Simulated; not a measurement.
## The (100) face of CsCl-type MgRh (slab Mg4Rh5): surface electronic structure

Aim: the bands that angle-resolved photoemission would see on the (100) face of CsCl-type MgRh (slab Mg4Rh5), and the vacuum level.

Calculated with an electronic-structure code; DFT, PBEsol, plane-wave PAW, default files, scalar-relativistic.

### 1. The structure

The cell holds 9 atoms: 5 Rh and 4 Mg. Cell: a = 3.099 Å, b = 3.099 Å, c = 26.397 Å, α = 90.0°, β = 90.0°, γ = 90.0°. It derives from MgRh. How the cell was made: not stoichiometric; both faces alike. Regions: L1, 1 atom (1 Rh); L2, 1 atom (1 Mg); L3, 1 atom (1 Rh); mid, 1 atom (1 Rh); rest, 5 atoms (3 Mg and 2 Rh). Vacuum lies along c.

### 2. Bands by layer

This is the main run. States are solved along the surface zone's path and weighed by where they lie along the normal, since photoemission sees the top layers.

Contents of input.yaml:

```yaml
crystal:
  lattice:
    - [3.0992, 0.0, 0.0]
    - [0.0, 3.0992, 0.0]
    - [0.0, 0.0, 26.3968]
  atoms:
    - { symbol: Rh, position: [0.5, 0.5, 0.7269976179] }
    - { symbol: Mg, position: [1.0, 1.0, 0.6738499702] }
    - { symbol: Rh, position: [0.5, 0.5, 0.6166965881] }
    - { symbol: Mg, position: [1.0, 1.0, 0.558704085] }
    - { symbol: Rh, position: [0.5, 0.5, 0.5] }
    - { symbol: Mg, position: [1.0, 1.0, 0.441295915] }
    - { symbol: Rh, position: [0.5, 0.5, 0.3833034119] }
    - { symbol: Mg, position: [1.0, 1.0, 0.3261500298] }
    - { symbol: Rh, position: [0.5, 0.5, 0.2730023821] }
kpoints:
  mp_grid: { grid: [12, 12, 1] }
scf:
  occupations: { method: fermi_dirac, width: 0.05 }
  n_extra_bands: 9
hamiltonian:
  xc: pbesol
  pseudopotentials: { kind: paw }
output:
  forces: true
  write_potential: true
  volumetric_format: []
  dos:
    projected: true
    de: 0.05
    e_range: [-30, 12]
    method: { smearing: { sigma: 0.15, scheme: gaussian } }
  eigenstates:
    kpoints:
      - [0.5, 0.5, 0.0]
      - [0.475, 0.475, 0.0]
      - [0.45, 0.45, 0.0]
      - [0.425, 0.425, 0.0]
      - [0.4, 0.4, 0.0]
      - [0.375, 0.375, 0.0]
      # [... 40 more points ...]
      - [0.5, 0.42857143, 0.0]
      - [0.5, 0.46428571, 0.0]
    e_range: [-8.0, 4.0]
    unfold:
      supercell_matrix: [[1, 0, 0], [0, 1, 0], [0, 0, 1]]
      layers:
        axis: 3
        edges: [0.121469, 0.354727, 0.418275, 0.581725, 0.645272, 0.878531]
```

Command:

```sh
dft run input.yaml --threads 8 --pin off --max-ram 20480MiB --backend cpu --events-out ev --progress --plain --runs-dir out
```

Numbers of over 12 decimals in the logs are rounded to 6 here.

The program printed:

```text
scf.n_extra_bands = 9 over 63 filled bands (N_el = 125.0): the run solves 72 bands
Engine: dft, aarch64-unknown-linux-gnu
Pseudopotentials: kind: paw
Pseudopotential: Rh, paw, valence charge 17, recommended cutoff 420 eV (normal), Rh.paw
Pseudopotential: Mg, paw, valence charge 10, recommended cutoff 420 eV (normal), Mg.paw
Functional definition: PBEsol
  exchange = pbesol_x
  correlation = pbesol_c
Crystal: 9 atoms, lattice volume = 253.542 Å³
Basis set: ecut = 420 eV, 4977 PW (Γ), exchange–correlation on 48×48×360 points (8 copies of the dense FFT grid, shifted against one another)
Bands: 72, of which v1, the nominal top of the filled ones, is band 63 counted from 1 (62 counted from 0)
Symmetry: 16 space group operations
Space group: P4/mmm (ITA 123), of the structure as read, at distance tolerance 6.3e-5 Å
k-points: 28 of 144
Non-local potential: Rh, projectors of the file, l = 0: 3, l = 1: 2, l = 2: 2, l = 3: 1
Non-local potential: Mg, projectors of the file, l = 0: 3, l = 1: 2, l = 2: 1
PAW form: soft (Blöchl's): semilocal exchange-correlation on the pseudo side does not see the compensation charge
PAW frozen core: Rh, regenerated for the run's functional, and the local potential with it (the file was generated under x = pbe(κ = 0.804, μ = 0.219515), c = pbe(β = 0.066725))
PAW frozen core: Mg, regenerated for the run's functional, and the local potential with it (the file was generated under x = pbe(κ = 0.804, μ = 0.219515), c = pbe(β = 0.066725))
PAW one-centre angular grid: Rh, 590 points (default); XC on 64 Gauss nodes
PAW one-centre angular grid: Mg, 110 points (default); XC on 64 Gauss nodes
Initial density: superposition of atomic densities (neutral atoms: chi_scale 0, normalization atom), corrected by the library's trained network
Initial wavefunctions: pseudopotential atomic-orbital guess
Functional: x = pbesol(κ = 0.804, μ = 0.123457), c = pbesol(β = 0.046)
SCF iter   1: F=—  HF=-39341.357562 eV  |F-HF|=—  |Δ(HF+E_count)|=         —  Δρ=7.61e-3  dr2=1.31e-1  ethr=1.77e-3  ⟨swp⟩=8.2  Hψ=7892  notcnv=0  defer=16
preconditioner: auto → LDOS  [metal: Δε(μ)=0.016 eV  Ē_g=4.653 eV  σ=0.050 eV  W_gap=0.08  n_scr=64 (ndim 8)  ℏωp=17.0 eV  f_vac=0.435  D(μ)=10.17/eV (n_scr^D=82)  β→1.0]
SCF iter   2: F=—  HF=-39341.350795 eV  |F-HF|=—  |Δ(HF+E_count)|=   6.77e-3  Δρ=7.67e-3  dr2=9.72e-2  ethr=1.05e-4  ⟨swp⟩=3.1  Hψ=4733  notcnv=0  defer=56
SCF iter   3: F=—  HF=-39341.331382 eV  |F-HF|=—  |Δ(HF+E_count)|=   1.94e-2  Δρ=6.99e-4  dr2=4.00e-3  ethr=7.77e-5  ⟨swp⟩=2.1  Hψ=2985  notcnv=0  defer=56
SCF iter   4: F=—  HF=-39341.331559 eV  |F-HF|=—  |Δ(HF+E_count)|=   1.77e-4  Δρ=3.09e-4  dr2=7.09e-4  ethr=3.20e-6  ⟨swp⟩=2.1  Hψ=3071  notcnv=0  defer=56
SCF iter   5: F=—  HF=-39341.331563 eV  |F-HF|=—  |Δ(HF+E_count)|=   3.25e-6  Δρ=1.30e-4  dr2=2.47e-4  ethr=5.67e-7  ⟨swp⟩=2.0  Hψ=2619  notcnv=0  defer=56
SCF iter   6: F=—  HF=-39341.331556 eV  |F-HF|=—  |Δ(HF+E_count)|=   7.24e-6  Δρ=5.41e-5  dr2=2.89e-5  ethr=1.98e-7  ⟨swp⟩=1.8  Hψ=2222  notcnv=0  defer=56
SCF iter   7: F=—  HF=-39341.331630 eV  |F-HF|=—  |Δ(HF+E_count)|=   7.48e-5  Δρ=1.51e-5  dr2=1.80e-6  ethr=2.31e-8  ⟨swp⟩=2.0  Hψ=2646  notcnv=0  defer=56
SCF iter   8: F=—  HF=-39341.331631 eV  |F-HF|=—  |Δ(HF+E_count)|=   8.49e-7  Δρ=7.52e-6  dr2=1.98e-7  ethr=1.44e-9  ⟨swp⟩=2.0  Hψ=2669  notcnv=0  defer=56
SCF iter   9: F=-39341.331631 eV  HF=-39341.331631 eV  |F-HF|=4.57e-8  |Δ(HF+E_count)|=   2.05e-7  Δρ=1.89e-6  dr2=1.05e-8  ethr=8.00e-11  ⟨swp⟩=17.8  Hψ=16230  notcnv=0
SCF 1 converged in 9 iterations: F = -39341.331631 eV  dr2 = 1.05e-8
  greatest PAW one-centre occupation: 1.000 electrons in one spin orbital (limit 2), on the Mg atom at site 7 (counted from 0), in its partial waves of l = 0
NSCF: frozen V_eff on 48 k-points
WARN: The output density's exchange-correlation potential varies sharply where the density is thin. Do not read a vacuum level from v_tot or v_xc, or from such a field of the output density. On a cell that repeats whose density bears no net charge and no dipole along the vacuum's axis use v_es (v_loc + v_h of the components); under efield.dipole_correction with no amplitude use v_es + v_field, which holds any externa [...]
SCF converged after 9 iterations
Free energy (F): -39341.331631 eV
Harris-Foulkes:  -39341.331631 eV  (|F-HF|=4.57e-8)
Internal energy: -39341.249170 eV  (E = F + TS)
E sigma→0 (E₀):  -39341.290401 eV
Entropy (-TS):   -0.082461 eV (-9.162 meV/atom)
Fermi energy:    5.477664 eV
--- Per-component energies (eV) ---
  E_band       = -3098.035594
  E_kinetic    = 3185.636226
  E_local      = -158974.534536  (includes V_loc(G=0)·N_el)
  E_nonlocal   = 2185.623275
  E_hartree    = 76757.680447
  E_xc         = -1216.593039
  E_vxc        = -1536.848386  (∫ρ·V_xc dr)
  E_paw        = -18750.091878  (= ΣΔE_a)
  E_vpaw       = -1473.260852  (= ΣTr[D̂ρ^β])
  E_aug_tail   = 0.004236  (compensation charges beyond the density's cutoff)
  E_ewald      = 57469.409651
  E_core_change = 1.616448  (= ΣΔE_core)
  E_smearing   = -0.082461  (= −TS)
  E_closure    = 0.000000  (closes the sum)
  Σ components = -39341.331631   (vs F -39341.331631, Δ=0.00e0)
--- Forces (eV/Å), atoms counted from 1 ---
  atom   1  Rh    -0.00000000     0.00000000    -0.03604248
  atom   2  Mg     0.00000000     0.00000000     0.03251889
  atom   3  Rh     0.00000000     0.00000000     0.02785224
  atom   4  Mg     0.00000000     0.00000000    -0.14832865
  atom   5  Rh     0.00000000     0.00000000     0.00000000
  atom   6  Mg     0.00000000     0.00000000     0.14832865
  atom   7  Rh     0.00000000     0.00000000    -0.02785224
  atom   8  Mg     0.00000000     0.00000000    -0.03251889
  atom   9  Rh    -0.00000000     0.00000000     0.03604248
  max |Σ_I F_I| component: 1.39e-17 eV/Å
--- Band table (eV; the first three rows and the last of 28) ---
  k-point 0: bands = [... 59 lower, 5.3085, 5.3650, 5.3927, 5.3927, 5.6129, 5.6132, 5.9068, 5.9461, ... 5 higher]
  k-point 1: bands = [... 59 lower, 5.2844, 5.2857, 5.3177, 5.4005, 5.5432, 5.5434, 6.0461, 6.1197, ... 5 higher]
  k-point 2: bands = [... 59 lower, 5.0626, 5.0750, 5.3265, 5.3536, 5.3725, 5.4282, 6.3028, 6.4979, ... 5 higher]
  k-point 27: bands = [... 59 lower, 6.3686, 6.3686, 6.7013, 6.7013, 7.6881, 7.6881, 8.8606, 8.8606, ... 5 higher]
```

It took 14 s on 8 threads of Arm Neoverse V1, shared host; peak memory 1.3 GiB; 1.7 min of CPU time.

Reading the cycles: dr2 is the Hartree energy of the density residual (eV), the measure of convergence; HF is the Harris–Foulkes estimate of the energy, which meets the free energy F at convergence.

Numbers from this step:

```
free energy                                    : -39341.3316 eV
energy at zero smearing                        : -39341.2904 eV
smearing term TS                               : 0.08246 eV
Fermi energy                                   : 5.478 eV
symmetry operations                            : 16
zero of energy                                 : Fermi level
share of occupied states in no projected shell : 0.0233 of the occupied states in the window
DOS at the Fermi level                         : 10.07 states/eV/cell
work function, upper face                      : 4.549 eV
work function, lower face                      : 4.549 eV
```

A(k,E), total over k along the path and E. Zero: Fermi level.

Ten even steps from '0' (0.0 eV⁻¹) to '9' (14.0 eV⁻¹), each cell a mean:
```
011000000000000001113345332210
211000011100000011112331111122
531110000121011110001111111234
344211000013332100012222222343
124531112457776433344333322421
012576568875556765655443334210
333469766543334579987653354333
333335764333333456555666543333
222245444211111232212235643222
333445665555444433333344544433
555543234554445555543332245555
444321001122222121122223333344
222322111111011111112333333322
111111100111111111122221000111
000001110000110001110000000000
000000110100000101100000000000
000000010001111001000000000000
000000001100000110000000000000
000000000111111100000000000000
000000000011111000000000000000
000000000000000000000000000000
000000000000000000000000000000
```
Columns: k along the path (Å⁻¹) from 0 to 3.46; rows upwards: E (eV) from -7.7 to 1.92.

A(k,E), top over k along the path and E. Zero: Fermi level.

Values in eV⁻¹, 12 rows by 16 columns, each cell a mean:
```
0.44 0.37 0.23 0.34 0.51 0.19 0.11 0.13 0.35 0.54 0.60 1.24 1.08 0.47 0.44 0.42
1.34 0.87 0.42 0.17 0.38 0.94 1.00 1.02 0.71 0.35 0.53 0.71 0.51 0.49 0.71 1.31
0.54 1.38 1.47 0.83 1.50 2.22 2.55 2.37 1.88 1.41 1.57 1.30 1.22 0.87 1.20 0.55
1.00 1.07 2.09 2.98 1.98 1.24 0.99 1.11 1.54 2.58 2.35 2.11 1.48 1.80 1.18 1.00
1.07 1.11 1.53 1.76 1.56 0.88 0.61 0.75 1.33 0.94 0.76 0.89 1.88 1.70 1.08 1.06
1.78 1.70 1.10 0.89 1.15 1.49 1.62 1.54 1.21 1.30 1.26 1.11 0.82 1.10 1.78 1.79
0.67 0.66 0.54 0.30 0.35 0.37 0.32 0.35 0.39 0.33 0.51 0.82 0.88 0.81 0.66 0.67
0.13 0.14 0.32 0.40 0.30 0.41 0.53 0.48 0.33 0.40 0.55 0.41 0.27 0.13 0.12 0.13
0.04 0.04 0.05 0.25 0.30 0.27 0.19 0.24 0.30 0.31 0.12 0.05 0.04 0.04 0.04 0.04
0.02 0.02 0.02 0.05 0.24 0.24 0.24 0.23 0.27 0.12 0.03 0.02 0.02 0.02 0.02 0.02
0.01 0.01 0.01 0.02 0.06 0.19 0.27 0.24 0.10 0.02 0.02 0.02 0.01 0.01 0.01 0.01
0.01 0.01 0.01 0.01 0.02 0.03 0.06 0.04 0.02 0.01 0.01 0.01 0.01 0.01 0.01 0.01
```
Columns: k along the path (Å⁻¹) from 0 to 3.46; rows upwards: E (eV) from -7.7 to 1.92.

A(k,E), middle over k along the path and E. Zero: Fermi level.

Ten even steps from '0' (0.01 eV⁻¹) to '9' (3.24 eV⁻¹), each cell a mean:
```
121000000000000000013344443211
411000000000000000011222211134
531110000000000000001112112234
354211000001110000001232122243
124421111235553211123322211321
012453246876667875566543223210
334478777654345678986533455433
222346853233333345666774453222
222234443211111133222236532222
544345775544444432332334753455
345664345666666665554443257543
666431111223332221123444444566
333332221110001111122334544333
111121110111111111234432100111
000002111000000011121000000000
000000211100000111210000000000
000000110011111001100000000000
000000011000000011000000000000
000000001210001110000000000000
000000000121112100000000000000
000000000001110000000000000000
000000000000000000000000000000
```
Columns: k along the path (Å⁻¹) from 0 to 3.46; rows upwards: E (eV) from -7.7 to 1.92.

Peaks of A(k,E) at the labelled points: for each region the eleven nearest the zero at most, each over 6 % of that point's highest, and the highest may be left out; weight and spread sum the levels within three half widths or 0.3 eV, so near peaks share levels. Peaks of the spectral function, the first 40 of 85 rows:

```tsv
point	weight on	E (eV)	A (1/eV)	weight near the peak	rms spread of levels (eV)
M	total	-3.72	4.005	3	0.226
M	total	-3.1	6.946	7	0.224
M	total	-2.76	9.028	7	0.207
M	total	-2.16	6.483	4	0.184
M	total	-1.36	5.589	5	0.199
M	total	-0.98	7.262	5	0.199
M	total	0.12	3.248	1	0
M	total	0.66	9.572	6	0.124
M	total	1.2	5.759	4	0.166
M	top	-3.68	0.304	0.136	0.21
M	top	-2.7	2.785	1.678	0.152
M	top	-2.16	1.576	0.876	0.163
M	top	-1.36	1.7	1.394	0.202
M	top	-0.98	1.834	1.394	0.202
M	top	0.1	0.849	0.314	0
M	top	0.88	2.388	1.473	0.166
M	middle	-3.84	1.011	0.394	0.047
M	middle	-3.12	2.429	1.63	0.157
M	middle	-2.48	1.573	1.533	0.219
M	middle	-2.18	2.341	1.46	0.164
M	middle	-1.36	0.81	1.027	0.164
M	middle	-0.96	1.88	1.027	0.164
M	middle	0.7	2.786	1.253	0.026
M	middle	1.22	2.172	0.909	0.005
Γ	total	-5.4	2.336	1	0
Γ	total	-4.3	2.632	2	0.209
Γ	total	-3.88	2.748	2	0.209
Γ	total	-2.88	7.963	5	0.135
Γ	total	-2.26	9.37	5	0.137
Γ	total	-1.22	6.956	4	0.097
Γ	total	-1.12	7.094	4	0.097
Γ	total	-0.6	6.828	6	0.193
Γ	total	-0.14	14.32	9	0.139
Γ	total	0.42	6.143	4	0.157
Γ	top	-6.36	0.493	0.213	0
Γ	top	-5.4	0.566	0.245	0
Γ	top	-4.3	0.78	0.539	0.206
Γ	top	-3.88	0.606	0.539	0.206
Γ	top	-2.26	3.219	1.575	0.072
Γ	top	-1.08	1.061	0.483	0.092
```

The DOS has structure finer than the step of the table below, so its rows give means over 0.5 eV, whole bins alone (the curve runs from -8.72 to 3.67 eV). Peaks (eV: height): total -3.62: 7.92, -2.52: 18.1, -1.02: 21.0; Rh 4d -3.62: 4.85, -2.52: 15.5, -1.02: 19.8; Rh 5s -3.92: 1.26, -2.52: 1.44, 1.98: 1.23, 2.98: 0.844; Mg 3s -5.83: 0.514, -3.73: 2.03, -2.73: 0.700, 0.47: 0.532; Rh 5p* -2.42: 0.324, 1.48: 0.471, 2.08: 0.844, 3.27: 0.846.

* holds the states left over by the projection beside any projected weight of its own, shared among the starred shells. Table of DOS by E, zero at the Fermi level; means over each step; values in states/eV/cell:

```tsv
E (eV)	total	Rh 4d	Rh 5s	Mg 3s	Rh 5p*	Mg 3p*
-7.5	3.1e-5	0	1.6e-5	1.5e-5	0	0
-7.0	0.103	1.6e-4	0.0540	0.0480	3.5e-4	8.1e-5
-6.5	0.469	0.00280	0.245	0.217	0.00288	5.1e-4
-6.0	0.777	0.0138	0.400	0.355	0.00728	0.00120
-5.5	0.943	0.0388	0.473	0.419	0.0112	0.00196
-5.0	1.39	0.113	0.671	0.587	0.0184	0.00373
-4.5	1.78	0.296	0.781	0.671	0.0249	0.00660
-4.0	4.12	1.72	1.13	1.21	0.0472	0.0182
-3.5	6.35	4.09	0.776	1.38	0.0674	0.0380
-3.0	6.26	4.93	0.678	0.490	0.0924	0.0657
-2.5	16.5	14.2	1.23	0.503	0.287	0.215
-2.0	11.0	10.1	0.459	0.133	0.220	0.169
-1.5	13.0	12.1	0.340	0.138	0.240	0.186
-1.0	19.0	17.9	0.613	0.228	0.182	0.138
-0.5	17.3	15.8	0.575	0.447	0.232	0.176
0.0	9.99	8.70	0.470	0.438	0.216	0.166
0.5	3.99	2.68	0.550	0.444	0.174	0.133
1.0	2.75	1.10	0.828	0.374	0.250	0.196
1.5	3.23	1.15	1.08	0.277	0.403	0.320
2.0	3.68	1.05	1.13	0.340	0.647	0.516
2.5	2.75	0.666	0.751	0.334	0.554	0.442
3.0	2.92	0.476	0.675	0.390	0.768	0.613
```

Sums over each group's atoms; a table of it gives point samples, which can step over narrow peaks. DOS of the group against E, zero at the Fermi level; 7 of 10 lines; values in states/eV:

```tsv
E (eV)	other layers: Rh 4d	layer 1: Rh 4d	layer 3: Rh 4d	middle: Rh 4d	other layers: Mg 3s	other layers: Rh 5s	middle: Rh 5s
-8.68	0	0	0	0	0	0	0
-8.28	0	0	0	0	0	0	0
-7.67	0	0	0	0	0	0	0
-7.28	0	0	0	0	7.9e-5	3.2e-5	4.0e-5
-6.67	3.2e-4	2.1e-4	1.2e-4	5.6e-5	0.139	0.0558	0.0706
-6.28	0.00276	9.7e-4	0.00179	9.8e-4	0.277	0.151	0.0967
-5.67	0.00751	0.00320	0.00430	0.00580	0.273	0.156	0.0908
-5.28	0.0233	0.00946	0.0138	0.0240	0.401	0.244	0.161
-4.67	0.0693	0.0253	0.0440	0.0404	0.407	0.244	0.160
-4.28	0.171	0.0526	0.118	0.0924	0.542	0.324	0.242
-3.88	0.979	0.206	0.773	0.634	1.14	0.494	0.236
-3.27	1.12	0.282	0.834	0.901	0.522	0.170	0.0782
-2.88	2.65	0.548	2.10	1.81	0.444	0.315	0.281
-2.27	5.56	2.75	2.80	2.87	0.246	0.429	0.0689
-1.88	3.45	2.08	1.38	1.65	0.0450	0.148	0.0328
-1.27	5.85	2.83	3.02	3.14	0.120	0.169	0.113
-0.88	7.15	3.82	3.33	3.99	0.225	0.250	0.119
-0.47	6.40	4.06	2.34	3.02	0.364	0.219	0.137
-0.07	5.09	3.50	1.60	1.00	0.350	0.206	0.0640
0.12	2.27	1.40	0.863	0.575	0.286	0.194	0.0534
0.53	1.22	0.741	0.477	0.469	0.343	0.296	0.0408
1.12	0.440	0.261	0.179	0.166	0.308	0.450	0.104
1.52	0.431	0.179	0.252	0.286	0.210	0.447	0.173
2.12	0.406	0.182	0.225	0.230	0.350	0.428	0.189
2.52	0.244	0.103	0.141	0.178	0.243	0.279	0.174
3.12	0.154	0.0486	0.106	0.135	0.280	0.217	0.180
3.52	0.110	0.0406	0.0693	0.0813	0.210	0.119	0.0894
```

This run's widths, added to any smearing of the DOS itself: Gaussian 0.15 eV, Lorentzian 0.1 eV plus 0.03 an eV of depth. The intensity by binding energy, zero at the Fermi level; values in % of the maximum within 13 eV:

```tsv
binding energy (eV)	21.2 eV	100 eV	250 eV	1486.7 eV	5414.7 eV
-1.0	1.24	1.32	1.25	1.24	1.27
-0.5	2.68	2.86	2.71	2.67	2.72
0.0	35.2	38.5	35.6	34.6	35.0
0.5	88.0	91.6	88.5	87.4	87.8
1.0	99.1	98.9	99.1	99.2	99.2
1.5	69.2	69.1	69.1	69.0	68.7
2.0	56.6	58.3	56.8	56.6	57.5
2.5	73.5	76.8	73.6	75.3	80.7
3.0	27.9	32.0	28.1	29.2	33.5
3.5	22.8	33.6	23.5	24.2	30.4
4.0	10.8	23.2	11.9	12.4	20.6
4.5	3.57	12.1	4.37	4.58	10.6
5.0	1.92	9.11	2.61	2.76	7.88
5.5	1.12	6.22	1.61	1.71	5.36
6.0	0.751	4.79	1.15	1.23	4.14
6.5	0.495	2.95	0.739	0.793	2.61
7.0	0.306	1.13	0.388	0.408	1.03
7.5	0.217	0.461	0.240	0.247	0.425
8.0	0.175	0.313	0.188	0.192	0.292
8.5	0.146	0.240	0.155	0.158	0.225
```

Maxima picked by a test of local sharpness, so broad peaks and shoulders can be missing; peaks within 0.45 eV of a curve's cut are left out. Valence peaks, by row:

```tsv
photon energy (eV)	binding energy (eV)	height (% of the maximum within 13 eV)	main shell	its share (%)
21.2	3.55	23.18	Rh 4d	95.45
21.2	2.45	74.87	Rh 4d	99.26
21.2	0.95	100	Rh 4d	99.67
100	3.65	36.26	Rh 4d	52.22
100	2.45	78.22	Rh 4d	86.77
100	0.95	100	Rh 4d	94.17
250	3.6	24.03	Rh 4d	89.99
250	2.4	75.01	Rh 4d	98.02
250	0.95	100	Rh 4d	99.12
1487	3.6	24.77	Rh 4d	90.4
1487	2.45	76.52	Rh 4d	97.51
1487	0.95	100	Rh 4d	98.94
5415	3.65	32.08	Rh 4d	65.42
5415	2.45	81.71	Rh 4d	87.23
5415	0.95	100	Rh 4d	94.26
```

The planar mean, electrostatic potential oscillates, so the rows of the table below give means over windows of 0.5 Å about each position, cut where the curve ends. Its maxima inside the range that stand out by 2 % of the span (Å: eV): 8.07: -5.36, 9.24: -4.17, 11.00: -3.86, 12.32: -3.60, 14.08: -3.60, 15.40: -3.86, 17.16: -4.17, 18.33: -5.36. Its minima: 7.19: -15.3, 8.65: -9.24, 10.12: -15.7, 11.59: -9.12, 13.20: -15.5, 14.81: -9.12, 16.28: -15.7, 17.74: -9.24, 19.21: -15.3.

From the Fermi level. Planar mean, electrostatic potential against z; means over each step:

```tsv
z (Å)	planar mean, electrostatic potential (eV)
0.0	4.55
0.5	4.55
1.0	4.55
1.5	4.55
2.0	4.55
2.5	4.55
3.0	4.55
3.5	4.55
4.0	4.54
4.5	4.52
5.0	4.45
5.5	4.15
6.0	2.95
6.5	-2.80
7.0	-12.9
7.5	-12.8
8.0	-6.49
8.5	-8.39
9.0	-6.15
9.5	-7.52
10.0	-14.4
10.5	-11.2
11.0	-4.92
11.5	-8.03
12.0	-6.24
12.5	-5.97
13.0	-13.7
13.5	-12.3
14.0	-5.01
14.5	-7.23
15.0	-7.29
15.5	-5.41
16.0	-12.8
16.5	-13.6
17.0	-6.19
17.5	-7.03
18.0	-7.86
18.5	-7.23
19.0	-13.9
19.5	-11.2
20.0	-1.04
20.5	3.39
21.0	4.25
21.5	4.47
22.0	4.53
22.5	4.54
23.0	4.55
23.5	4.55
24.0	4.55
24.5	4.55
25.0	4.55
25.5	4.55
26.0	4.55
```

Shapes are the site's partial DOS without matrix elements, which overweights lines from ligand s bands. Intensity against emission energy less the core level's binding energy, zero at the Fermi level; read off at these points; values in % of the unpolarised maximum:

```tsv
emission energy less the core level's binding energy (eV)	Rh L-beta2	Mg L2,3
-8.50	3.99	0.350
-8.00	4.68	0.528
-7.50	5.57	1.08
-7.00	6.75	4.94
-6.50	8.37	14.5
-6.00	10.6	23.4
-5.50	14.0	30.3
-5.00	18.9	40.2
-4.50	26.3	48.9
-4.00	36.8	81.8
-3.72	44.0	99.7
-3.50	50.3	86.9
-3.00	66.0	41.1
-2.50	81.0	33.7
-2.00	91.9	12.4
-1.50	98.6	10.4
-1.23	100.0	13.2
-1.00	99.0	17.4
-0.50	88.3	30.6
-0.42	85.5	31.4
0.00	67.9	17.3
0.50	46.7	0.691
1.00	31.2	0.207
```

Window up to 3.7 eV. Shell moments, by row:

```tsv
element	shell	occupied states an atom	centre of occupied part (eV)	rms width of occupied part (eV)	centre up to the window's top (eV)	rms width up to the window's top (eV)
Rh	5s	0.8669	-3.285	1.696	-1.286	2.876
Rh	5p*	0.1547	-1.841	1.213	1.098	2.177
Rh	4d	8.739	-1.58	1.018	-1.308	1.292
Mg	3s	0.8838	-3.602	1.605	-2.133	2.822
Mg	3p*	0.1385	-1.675	1.034	1.239	2.047
```

Recipe: projected DOS times atomic cross section and asymmetry factor (linear light, 0° from the polarisation), occupied states only, Fermi edge at 300 K, a Lorentzian width of 0.1 eV growing by 0.03 eV per eV of binding energy, and a resolution of 0.15 eV. Each atom is damped by exp[−depth/(λ cos θ)], θ = 0° from the normal, λ from the universal curve. Curves are cut 10 eV under the photon energy, above any shell that the free atom's threshold puts out of reach, or at the lower edge of the window: 8.8 eV at 21.2 eV, 8.8 eV at 100 eV, 8.8 eV at 250 eV, 8.8 eV at 1486.7 eV and 8.8 eV at 5414.7 eV. A star in tables and legends marks shells that hold the states left over by the projection (2.3 % of the filled ones), a stand-in for orbitals that the files don't project on. Matrix elements of the solid and inelastic losses aren't modelled, nor non-dipole terms, which matter above 3 keV.

[end of part 1 of 2]

[Logs are printed without paths, hosts, clocks, repeated set-up lines and the standing remarks that a program may print on its own settings, such as how far it seeks lower states.]

[Hosts, paths, dates, database ids (printed as entryN), source tags and the programs' standing remarks are cut or masked in the printed files.]

[Maps of the electrostatic potential energy from the program leave out the sawtooth potential of an applied field or a dipole correction, so their vacuum need not be flat; work functions include it.]
